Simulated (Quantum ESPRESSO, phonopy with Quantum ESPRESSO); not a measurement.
# AlAs (F-43m): a volume series of phonon spectra

Wanted: mode Grüneisen parameters of AlAs and a free-energy fit over volumes.

What experiment has found for this phase:
- heat capacity C_P per formula unit 45.8 J/mol/K and bulk modulus 77 GPa near room temperature (given in “High-Throughput Prediction of Finite-Temperature Properties using the Quasi-Harmonic Approximation”, 2016, arXiv:1603.06924)

Main program and level: Quantum ESPRESSO 7.5; DFT PBE+D3(BJ), scalar-relativistic, plane waves, GBRV ultrasoft pseudopotentials.

Most raw output is cut from this account.

## (1) Starting point

It takes space group F-43m (No. 216, cubic). Conventional cell: a = 5.661 Å, b = 5.661 Å, c = 5.661 Å, α = 90.00°, β = 90.00°, γ = 90.00°. Nearest to Al lie 4 As at 2.45 Å. As has 4 Al at 2.45 Å nearest. Farther neighbours are not listed.

## (2) A first coarse run

Before spending time, one coarse run tells the gap and the pressure of the starting cell.

Input file probe.in:

```
&control
   calculation = 'scf'
   prefix = 'x'
   outdir = './tmp'
   pseudo_dir = './pseudo'
   tprnfor = .true.
   tstress = .true.
   verbosity = 'high'
/
&system
   ibrav = 0
   nat = 2
   ntyp = 2
   ecutwfc = 40.0
   ecutrho = 240.0
   occupations = 'smearing'
   smearing = 'gaussian'
   degauss = 0.01
   vdw_corr = 'grimme-d3'
   dftd3_version = 4
   dftd3_threebody = .false.
/
&electrons
   conv_thr = 1.0d-07
   mixing_beta = 0.7
   electron_maxstep = 100
/
ATOMIC_SPECIES
 Al     26.9815  Al.upf
 As     74.9216  As.upf
CELL_PARAMETERS angstrom
     0.000000000    2.830400000    2.830400000
     2.830400000    0.000000000    2.830400000
     2.830400000    2.830400000    0.000000000
ATOMIC_POSITIONS crystal
 Al     0.000000000   0.000000000   0.000000000
 As     0.250000000   0.250000000   0.250000000
K_POINTS automatic
 6 6 6 0 0 0
```

Started as:

```bash
$ OMP_NUM_THREADS=1 mpirun -n 4 pw.x -nk 4 -in probe.in > probe.out
```

Run time: 2.8 s. Hardware: 4 MPI ranks of Arm Neoverse N1, shared host.

This step gave:

- volume per atom: 22.67 Å³
- pressure: 0.389 GPa
- gap on the k-mesh: 1.426 eV

The start is under 0.39 GPa at this level and looks like an insulator or semiconductor on this mesh.

## (3) Relaxation

Phonons are second derivatives about a minimum, so cell and atoms are relaxed first, inside the symmetry of the start.

Input file relax.in:

```
&control
   calculation = 'vc-relax'
   prefix = 'x'
   outdir = './tmp'
   pseudo_dir = './pseudo'
   tprnfor = .true.
   tstress = .true.
   forc_conv_thr = 2.0d-05
   etot_conv_thr = 1.0d-07
   nstep = 40
/
&system
   ibrav = 0
   nat = 2
   ntyp = 2
   ecutwfc = 40.0
   ecutrho = 240.0
   occupations = 'fixed'
   nbnd = 6
   vdw_corr = 'grimme-d3'
   dftd3_version = 4
   dftd3_threebody = .false.
/
&electrons
   conv_thr = 1.0d-11
   mixing_beta = 0.7
   electron_maxstep = 100
/
&ions
/
&cell
   press_conv_thr = 0.1
/
ATOMIC_SPECIES
 Al     26.9815  Al.upf
 As     74.9216  As.upf
CELL_PARAMETERS angstrom
     0.000000000    2.830400000    2.830400000
     2.830400000    0.000000000    2.830400000
     2.830400000    2.830400000    0.000000000
ATOMIC_POSITIONS crystal
 Al     0.000000000   0.000000000   0.000000000
 As     0.250000000   0.250000000   0.250000000
K_POINTS automatic
 8 8 8 0 0 0
```

Started as:

```bash
$ OMP_NUM_THREADS=1 mpirun -n 4 pw.x -nk 4 -in relax.in > relax.out
```

The job ended after 14 s (4 MPI ranks).

The steps of the relaxation:

| step | energy less that of the first step (eV) | largest force (eV/Å) | volume (Å³) |
| --- | --- | --- | --- |
| 1 | 0.0000 | 0.0000 | 45.35 |
| 2 | -0.0002 | 0.0000 | 45.44 |
| 3 | -0.0002 | 0.0000 | 45.53 |
| 4 | -0.0003 | 0.0000 | 45.58 |
| 5 | -0.0003 | 0.0000 | 45.58 |
| 6 | -0.0003 | 0.0000 | 45.58 |

| conventional cell, symmetrised | before | after | change |
| --- | --- | --- | --- |
| a (Å) | 5.661 | 5.670 | +0.2 % |
| b (Å) | 5.661 | 5.670 | +0.2 % |
| c (Å) | 5.661 | 5.670 | +0.2 % |
| volume (Å³/atom) | 22.67 | 22.79 | +0.5 % |

The relaxed structure:

```
Al As
1.0
     0.00000    2.83512    2.83512
     2.83512    0.00000    2.83512
     2.83512    2.83512    0.00000
Al As
1 1
Cartesian
  0.0000 0.0000 0.0000
  1.4176 1.4176 1.4176
```

Numbers from this step:

```yaml
volume_per_atom: 22.79 Å³
pressure: 0.001 GPa
gap_on_the_k_mesh: 1.438 eV
```

After the last step pw.x solved the final cell once more on a basis chosen for it, which moves the energy without moving the atoms.

## (4) Ground state at this cell

A tight ground state at this cell gives the energy of this member; its pressure is the stress at this cutoff, which can carry an offset from the finite basis.

Input file scf.in:

```
&control
   calculation = 'scf'
   prefix = 'x'
   outdir = './tmp'
   pseudo_dir = './pseudo'
   tprnfor = .true.
   tstress = .true.
/
&system
   ibrav = 0
   nat = 2
   ntyp = 2
   ecutwfc = 40.0
   ecutrho = 240.0
   occupations = 'fixed'
   nbnd = 6
   vdw_corr = 'grimme-d3'
   dftd3_version = 4
   dftd3_threebody = .false.
/
&electrons
   conv_thr = 1.0d-12
   mixing_beta = 0.7
   electron_maxstep = 100
/
ATOMIC_SPECIES
 Al     26.9815  Al.upf
 As     74.9216  As.upf
CELL_PARAMETERS angstrom
     0.000000000    2.835124033    2.835124033
     2.835124033    0.000000000    2.835124033
     2.835124033    2.835124033    0.000000000
ATOMIC_POSITIONS crystal
 Al     0.000000000   0.000000000   0.000000000
 As     0.250000000   0.250000000   0.250000000
K_POINTS automatic
 8 8 8 0 0 0
```

Started as:

```bash
$ OMP_NUM_THREADS=1 mpirun -n 4 pw.x -nk 4 -in scf.in > scf.out
```

The job ended after 4.3 s (4 MPI ranks).

On a basis chosen for the relaxed cell the pressure is 0.001 GPa, small enough for phonons.

## (5) Ph1.000 field d3hess

Input file d3hess.in:

```
&input
   prefix = 'x'
   outdir = './tmp'
   step = 0.001
/
```

Started as:

```bash
$ d3hess.x -in d3hess.in > d3hess.out
```

Elapsed: 2.5 s, on 1 thread.

## (6) Zone-centre response

In a polar crystal the Born charges and ε∞ give the long-range dipole term that a finite supercell misses. They are those of this k-mesh and were not tested on a denser one; where the gap is small they converge slowly, and the LO modes with them.

Input file ph.in:

```
phonons
&inputph
   prefix = 'x'
   outdir = './tmp'
   fildyn = 'x.dyn'
   tr2_ph = 1.0d-18
   epsil = .true.
/
0.000000000 0.000000000 0.000000000
```

scf.in is that of step 4.

Started as:

```bash
$ OMP_NUM_THREADS=1 mpirun -n 4 ph.x -nk 4 -in ph.in > ph.out
```

Wall time 47 s (4 MPI ranks); 3.1 min of CPU time.

This step gave:

```
Γ frequencies : -3.92, -3.92, -3.92, 359.9, 359.9, 359.9 cm⁻¹ (negative: imaginary)
Γ symmetry    : T_2 G_15 P_4 I+R, T_2 G_15 P_4 I+R, T_2 G_15 P_4 I+R, T_2 G_15 P_4 I+R, T_2 G_15 P_4 I+R, T_2 G_15 P_4 I+R
```

ε∞:

```
9.84 0.00 0.00
0.00 9.84 0.00
0.00 0.00 9.84
```

Born charge (rows field, columns displacement), before the sum rule (e), principal values of the symmetric part by kind of site:

| atom | atoms with these values | low | middle | high | mean |
| --- | --- | --- | --- | --- | --- |
| Al1 | 1 | 2.11 | 2.11 | 2.11 | 2.11 |
| As2 | 1 | -2.19 | -2.19 | -2.19 | -2.19 |

In full for Al1:

```
2.11 0.00 0.00
0.00 2.11 0.00
0.00 0.00 2.11
```

The Born charges sum to zero within 0.073 e; the rest is removed before use. Acoustic frequencies in this log differ from zero by the error of the sum rule, which ph.x does not impose.

## (7) Forces on a displaced cell

One atom (for the harmonic constants) or a pair of atoms (for the cubic ones) is moved by a few hundredths of an ångström; the forces on all atoms give a column of force constants. The threshold is tight because the forces are small.

System of this step: AlAs. The cell holds 54 atoms: 27 Al and 27 As. Cell: a = 12.028 Å, b = 12.028 Å, c = 12.028 Å, α = 60.0°, β = 60.0°, γ = 60.0°. It derives from AlAs, repeated 3×3×3.

Input file disp-00001.in:

```
&control
   calculation = 'scf'
   prefix = 'x'
   outdir = './tmp'
   pseudo_dir = './pseudo'
   tprnfor = .true.
   disk_io = 'none'
/
&system
   ibrav = 0
   nat = 54
   ntyp = 2
   ecutwfc = 40.0
   ecutrho = 240.0
   occupations = 'fixed'
   nbnd = 110
   vdw_corr = 'grimme-d3'
   dftd3_version = 4
   dftd3_threebody = .false.
/
&electrons
   conv_thr = 1.0d-11
   mixing_beta = 0.7
   electron_maxstep = 100
/
ATOMIC_SPECIES
 Al     26.9815  Al.upf
 As     74.9216  As.upf
CELL_PARAMETERS angstrom
     0.000000000    8.505372099    8.505372099
     8.505372099    0.000000000    8.505372099
     8.505372099    8.505372099    0.000000000
ATOMIC_POSITIONS crystal
 Al     0.001662730   0.000000000   0.000000000
 Al     0.333333333   0.000000000   0.000000000
 Al     0.666666667   0.000000000   0.000000000
 Al     0.000000000   0.333333333   0.000000000
 Al     0.333333333   0.333333333   0.000000000
 Al     0.666666667   0.333333333   0.000000000
 Al     0.000000000   0.666666667   0.000000000
 Al     0.333333333   0.666666667   0.000000000
[... 42 atom lines left out ...]
 As     0.750000000   0.416666667   0.750000000
 As     0.083333333   0.750000000   0.750000000
 As     0.416666667   0.750000000   0.750000000
 As     0.750000000   0.750000000   0.750000000
K_POINTS automatic
 2 2 2 0 0 0
```

Started as:

```bash
$ OMP_NUM_THREADS=1 mpirun -n 2 pw.x -nk 2 -in disp-00001.in > disp-00001.out
```

It took 39 min on 2 MPI ranks.

This step gave:

| Property | Result |
| --- | --- |
| gap on the k-mesh | 1.433 eV |

Force (size) by element, in eV/Å:

| element | atoms | mean | spread (r.m.s.) | least | largest |
| --- | --- | --- | --- | --- | --- |
| Al | 27 | 0.013 | 0.037 | 0.000 | 0.201 |
| As | 27 | 0.010 | 0.025 | 0.000 | 0.102 |

The atoms with the largest values:

| atom | x, y, z (Å) | force (eV/Å) |
| --- | --- | --- |
| Al1 | 0.00, 0.01, 0.01 | -0.005, -0.142, -0.142 |
| As28 | 1.42, 1.42, 1.42 | 0.053, 0.061, 0.061 |
| As30 | 1.42, 7.09, 7.09 | -0.049, 0.058, 0.058 |
| Al4 | 2.84, 0.00, 2.84 | 0.006, -0.011, 0.006 |
| Al10 | 2.84, 2.84, 0.00 | 0.006, 0.006, -0.011 |
| Al6 | 2.84, 5.67, 8.51 | -0.006, 0.006, -0.011 |
| Al12 | 2.84, 8.51, 5.67 | -0.006, -0.011, 0.006 |
| Al2 | 0.00, 2.84, 2.84 | -0.004, 0.009, 0.009 |

At this level the gap is 1.43 eV on the k-mesh of the self-consistent run, which can miss the band edges.

## (8) Forces on a displaced cell

disp-00002.in, as its differences from disp-00001.in of step 7:

```diff
@@ -33,3 +33,3 @@
 ATOMIC_POSITIONS crystal
- Al     0.001662730   0.000000000   0.000000000
+ Al     0.000000000   0.000000000   0.000000000
  Al     0.333333333   0.000000000   0.000000000
@@ -60,3 +60,3 @@
  Al     0.666666667   0.666666667   0.666666667
- As     0.083333333   0.083333333   0.083333333
+ As     0.084996063   0.083333333   0.083333333
  As     0.416666667   0.083333333   0.083333333
```

Started as:

```bash
$ OMP_NUM_THREADS=1 mpirun -n 2 pw.x -nk 2 -in disp-00002.in > disp-00002.out
```

Run time: 40 min. Hardware: 2 MPI ranks; 80 min of CPU time.

## (9) Lattice dynamics at this volume, V/V0 1

This step: DFT PBE+D3(BJ), scalar-relativistic, plane waves, GBRV ultrasoft pseudopotentials (phonopy with Quantum ESPRESSO 4.10.0 / 7.5).

The job ended after 40 min (4 threads).

Numbers from this step:

- point group: -43m
- highest frequency: 395.1 cm⁻¹
- Debye temperature from the second moment: 493 K
- lowest frequency on the path: 0 cm⁻¹
- zero-point energy: 0.08813 eV/cell
- Γ frequencies: 0, 0, 0, 360.1, 360.1, 360.1 cm⁻¹ (negative: imaginary)

Phonopy, LO-TO term from ph.x's tensors. Phonon branches along the path, in cm⁻¹:

| point | branch 1 | branch 2 | branch 3 | branch 4 | branch 5 | branch 6 |
| --- | --- | --- | --- | --- | --- | --- |
| Γ | 0 | 0 | 0 | 360 | 360 | 394 |
| halfway | 79 | 79 | 148 | 345 | 345 | 394 |
| X | 93 | 93 | 218 | 324 | 324 | 384 |
| halfway | 94 | 106 | 214 | 325 | 326 | 378 |
| U | 94 | 129 | 203 | 328 | 332 | 366 |
| jump to K | 94 | 129 | 203 | 328 | 332 | 366 |
| halfway | 64 | 98 | 155 | 352 | 353 | 375 |
| Γ | 0 | 0 | 0 | 360 | 360 | 394 |
| halfway | 56 | 56 | 146 | 354 | 354 | 385 |
| L | 72 | 72 | 212 | 346 | 346 | 363 |
| halfway | 90 | 118 | 201 | 335 | 349 | 353 |
| W | 115 | 121 | 198 | 326 | 346 | 350 |
| halfway | 104 | 106 | 210 | 325 | 330 | 372 |
| X | 93 | 93 | 218 | 324 | 324 | 384 |

Harmonic. Thermo, by row:

| T (K) | F_vib (meV/atom) | S (J/mol-atom/K) | C_V (J/mol-atom/K) |
| --- | --- | --- | --- |
| 0 | 44.07 | 0 | 0 |
| 50 | 43.64 | 2.777 | 5.505 |
| 100 | 40.72 | 8.553 | 11.63 |
| 150 | 34.81 | 14.2 | 16.22 |
| 200 | 26.1 | 19.3 | 19.11 |
| 250 | 14.92 | 23.77 | 20.86 |
| 300 | 1.57 | 27.67 | 21.96 |
| 350 | -13.69 | 31.12 | 22.68 |
| 400 | -30.62 | 34.18 | 23.17 |
| 450 | -49.05 | 36.93 | 23.52 |
| 500 | -68.85 | 39.42 | 23.78 |
| 550 | -89.87 | 41.7 | 23.97 |
| 600 | -112 | 43.79 | 24.12 |
| 650 | -135.2 | 45.73 | 24.24 |
| 700 | -159.4 | 47.53 | 24.34 |
| 750 | -184.5 | 49.21 | 24.41 |
| 800 | -210.4 | 50.78 | 24.47 |
| 850 | -237.1 | 52.27 | 24.53 |
| 900 | -264.5 | 53.67 | 24.57 |
| 950 | -292.7 | 55 | 24.61 |
| 1000 | -321.5 | 56.27 | 24.64 |

The modes has structure finer than the step of the table below, so its rows give means over 20 cm⁻¹, whole bins alone (the curve runs from -10 to 417 cm⁻¹). Peaks (cm⁻¹: height): Al 92.0: 0.0127, 347.2: 0.0686; As 92.0: 0.0354, 199.5: 0.0388, 347.2: 0.0205.

Phonopy on the run's constants, 17x17x17 mesh, Gaussian sigma 3.0 cm⁻¹. The modes by wavenumber; means over each step; values in 1/cm⁻¹/cell:

| wavenumber (cm⁻¹) | Al | As |
| --- | --- | --- |
| 0 | 1.0e-5 | 3.0e-5 |
| 20 | 1.6e-4 | 4.5e-4 |
| 40 | 8.1e-4 | 0.00231 |
| 60 | 0.00260 | 0.00759 |
| 80 | 0.00802 | 0.0232 |
| 100 | 0.00920 | 0.0256 |
| 120 | 0.00528 | 0.0149 |
| 140 | 0.00138 | 0.00463 |
| 160 | 6.8e-4 | 0.00392 |
| 180 | 9.8e-4 | 0.00892 |
| 200 | 0.00103 | 0.0259 |
| 220 | 4.1e-5 | 0.00230 |
| 240 | 0 | 0 |
| 260 | 0 | 0 |
| 280 | 0 | 0 |
| 300 | 0 | 0 |
| 320 | 0.0102 | 0.00382 |
| 340 | 0.0501 | 0.0153 |
| 360 | 0.0390 | 0.00820 |
| 380 | 0.0174 | 0.00212 |
| 400 | 0.00301 | 7.2e-4 |

No LO-TO term. Modes at Γ, with each element's share of the kinetic energy:

| mode | frequency (cm⁻¹) | symmetry | Al % | As % |
| --- | --- | --- | --- | --- |
| 1 | 0.0 | T2 | 26 | 74 |
| 2 | 0.0 | T2 | 26 | 74 |
| 3 | 0.0 | T2 | 26 | 74 |
| 4 | 360.1 | T2 | 74 | 26 |
| 5 | 360.1 | T2 | 74 | 26 |
| 6 | 360.1 | T2 | 74 | 26 |

Displacements in mode 6 (360.1 cm⁻¹), the largest set to 1:
```
Al1  1.00  0.00  0.00
As2 -0.36  0.00  0.00
```

No mode is imaginary beyond numerical noise along the path.

The time given is that of the 2 pw.x runs on displaced cells behind this step.

The supercell is 9.8 Å across at its narrowest and was not tested against a larger one: only its own wavevectors are exact, and acoustic branches between them, with the entropy at low temperature, can be off.

## (10) Self-consistent run, V/V0 1.015

This step: DFT PBE+D3(BJ), scalar-relativistic, plane waves, GBRV ultrasoft pseudopotentials (Quantum ESPRESSO 7.5).

System of this step: AlAs. Symmetry: F-43m, No. 216, cubic system. Conventional cell: a = 5.698 Å, b = 5.698 Å, c = 5.698 Å, α = 90.00°, β = 90.00°, γ = 90.00°. Nearest to Al lie 4 As at 2.47 Å. Nearest to As lie 4 Al at 2.47 Å. Farther neighbours are not listed.

Edit scf.in of step 6 so:

```diff
@@ -29,5 +29,5 @@
 CELL_PARAMETERS angstrom
-     0.000000000    2.835124033    2.835124033
-     2.835124033    0.000000000    2.835124033
-     2.835124033    2.835124033    0.000000000
+     0.000000000    2.849229360    2.849229360
+     2.849229360    0.000000000    2.849229360
+     2.849229360    2.849229360    0.000000000
 ATOMIC_POSITIONS crystal
```

Started as:

```bash
$ OMP_NUM_THREADS=1 mpirun -n 4 pw.x -nk 4 -in scf.in > scf.out
```

Wall time 4.4 s (4 MPI ranks).

At this level the gap is 1.46 eV on the k-mesh of the self-consistent run, which can miss the band edges.

## (11) Ph1.015 field d3hess

d3hess.in is that of step 5.

Started as:

```bash
$ d3hess.x -in d3hess.in > d3hess.out
```

Elapsed: 2.5 s, on 1 thread.

## (12) Born charges and dielectric tensor

ph.in is that of step 6.

scf.in is that of step 10.

Started as:

```bash
$ OMP_NUM_THREADS=1 mpirun -n 4 ph.x -nk 4 -in ph.in > ph.out
```

It took 47 s on 4 MPI ranks; 3.1 min of CPU time.

The Born charges sum to zero within 0.075 e; the rest is removed before use. Acoustic frequencies in this log differ from zero by the error of the sum rule, which ph.x does not impose.

## (13) Forces on a displaced cell

System of this step: AlAs. The cell holds 54 atoms: 27 Al and 27 As. Cell: a = 12.088 Å, b = 12.088 Å, c = 12.088 Å, α = 60.0°, β = 60.0°, γ = 60.0°. It derives from AlAs, repeated 3×3×3.

Edit disp-00001.in of step 7 so:

```diff
@@ -29,7 +29,7 @@
 CELL_PARAMETERS angstrom
-     0.000000000    8.505372099    8.505372099
-     8.505372099    0.000000000    8.505372099
-     8.505372099    8.505372099    0.000000000
+     0.000000000    8.547688080    8.547688080
+     8.547688080    0.000000000    8.547688080
+     8.547688080    8.547688080    0.000000000
 ATOMIC_POSITIONS crystal
- Al     0.001662730   0.000000000   0.000000000
+ Al     0.001654498   0.000000000   0.000000000
  Al     0.333333333   0.000000000   0.000000000
```

Started as:

```bash
$ OMP_NUM_THREADS=1 mpirun -n 2 pw.x -nk 2 -in disp-00001.in > disp-00001.out
```

Wall time 40 min (2 MPI ranks).

## (14) Lattice dynamics at this volume, V/V0 1.015

This step: DFT PBE+D3(BJ), scalar-relativistic, plane waves, GBRV ultrasoft pseudopotentials (phonopy with Quantum ESPRESSO 4.10.0 / 7.5).

Wall time 40 min (4 threads).

No mode is imaginary beyond numerical noise along the path. The highest zone-centre mode (no LO–TO term) moved by -1.7 % for a volume change of +1.5 %.

The time given is that of the 2 pw.x runs on displaced cells behind this step.

## (15) Ground state at this cell, V/V0 0.985

This step: DFT PBE+D3(BJ), scalar-relativistic, plane waves, GBRV ultrasoft pseudopotentials (Quantum ESPRESSO 7.5).

System of this step: AlAs. The structure is cubic, space group F-43m (No. 216). The conventional cell has a = 5.642 Å, b = 5.642 Å, c = 5.642 Å, α = 90.00°, β = 90.00°, γ = 90.00°. Nearest to Al lie 4 As at 2.44 Å. As has 4 Al at 2.44 Å nearest. Farther neighbours are not listed.

Edit scf.in of step 12 so:

```diff
@@ -29,5 +29,5 @@
 CELL_PARAMETERS angstrom
-     0.000000000    2.849229360    2.849229360
-     2.849229360    0.000000000    2.849229360
-     2.849229360    2.849229360    0.000000000
+     0.000000000    2.820876938    2.820876938
+     2.820876938    0.000000000    2.820876938
+     2.820876938    2.820876938    0.000000000
 ATOMIC_POSITIONS crystal
```

Started as:

```bash
$ OMP_NUM_THREADS=1 mpirun -n 4 pw.x -nk 4 -in scf.in > scf.out
```

The job ended after 4.4 s (4 MPI ranks; 17 s of CPU time).

The run ends at a pressure of 1.14 GPa.

## (16) Ph0.985 field d3hess

d3hess.in is that of step 11.

Started as:

```bash
$ d3hess.x -in d3hess.in > d3hess.out
```

Elapsed: 2.5 s, on 1 thread.

## (17) Zone-centre response

ph.in is that of step 12.

scf.in is that of step 15.

Started as:

```bash
$ OMP_NUM_THREADS=1 mpirun -n 4 ph.x -nk 4 -in ph.in > ph.out
```

Elapsed: 46 s, on 4 MPI ranks.

ε∞:

```
9.74 0.00 0.00
0.00 9.74 0.00
0.00 0.00 9.74
```

The Born charges sum to zero within 0.072 e; the rest is removed before use. Acoustic frequencies in this log differ from zero by the error of the sum rule, which ph.x does not impose.

## (18) Forces on a displaced cell

System of this step: AlAs. The cell holds 54 atoms: 27 Al and 27 As. Cell: a = 11.968 Å, b = 11.968 Å, c = 11.968 Å, α = 60.0°, β = 60.0°, γ = 60.0°. It derives from AlAs, repeated 3×3×3.

Edit disp-00001.in of step 13 so:

```diff
@@ -29,7 +29,7 @@
 CELL_PARAMETERS angstrom
-     0.000000000    8.547688080    8.547688080
-     8.547688080    0.000000000    8.547688080
-     8.547688080    8.547688080    0.000000000
+     0.000000000    8.462630814    8.462630814
+     8.462630814    0.000000000    8.462630814
+     8.462630814    8.462630814    0.000000000
 ATOMIC_POSITIONS crystal
- Al     0.001654498   0.000000000   0.000000000
+ Al     0.001671128   0.000000000   0.000000000
  Al     0.333333333   0.000000000   0.000000000
```

Started as:

```bash
$ OMP_NUM_THREADS=1 mpirun -n 2 pw.x -nk 2 -in disp-00001.in > disp-00001.out
```

Wall time 36 min (2 MPI ranks); 72 min of CPU time.

## (19) Lattice dynamics at this volume, V/V0 0.985

This step: DFT PBE+D3(BJ), scalar-relativistic, plane waves, GBRV ultrasoft pseudopotentials (phonopy with Quantum ESPRESSO 4.10.0 / 7.5).

It took 36 min on 4 threads.

Phonopy, LO-TO term from ph.x's tensors. The phonon branches at the labelled points (cm⁻¹):

| point | branch 1 | branch 2 | branch 3 | branch 4 | branch 5 | branch 6 |
| --- | --- | --- | --- | --- | --- | --- |
| Γ | 0 | 0 | 0 | 366 | 366 | 400 |
| halfway | 78 | 78 | 150 | 353 | 353 | 400 |
| X | 91 | 91 | 222 | 333 | 333 | 389 |
| halfway | 92 | 104 | 217 | 334 | 335 | 384 |
| U | 92 | 128 | 206 | 336 | 340 | 372 |
| jump to K | 92 | 128 | 206 | 336 | 340 | 372 |
| halfway | 63 | 98 | 157 | 360 | 360 | 381 |
| Γ | 0 | 0 | 0 | 366 | 366 | 400 |
| halfway | 55 | 55 | 149 | 361 | 361 | 391 |
| L | 71 | 71 | 215 | 353 | 353 | 370 |
| halfway | 88 | 118 | 204 | 343 | 356 | 360 |
| W | 114 | 120 | 202 | 334 | 352 | 358 |
| halfway | 102 | 105 | 213 | 334 | 338 | 378 |
| X | 91 | 91 | 222 | 333 | 333 | 389 |

No mode is imaginary beyond numerical noise along the path. The highest zone-centre mode (no LO–TO term) moved by +1.7 % for a volume change of -1.5 %.

The time given is that of the 2 pw.x runs on displaced cells behind this step.

(Part 1 of 2 ends here.)

[Logs are printed without paths, hosts, clocks, repeated set-up lines and the standing remarks that a program may print on its own settings, such as how far it seeks lower states.]

[Hosts, paths, dates, database ids (printed as entryN), source tags and the programs' standing remarks are cut or masked in the printed files.]

[A step with changed settings may run another functional than the one named; its input shows which.]

[Of the runs on displaced cells, only some may be shown.]
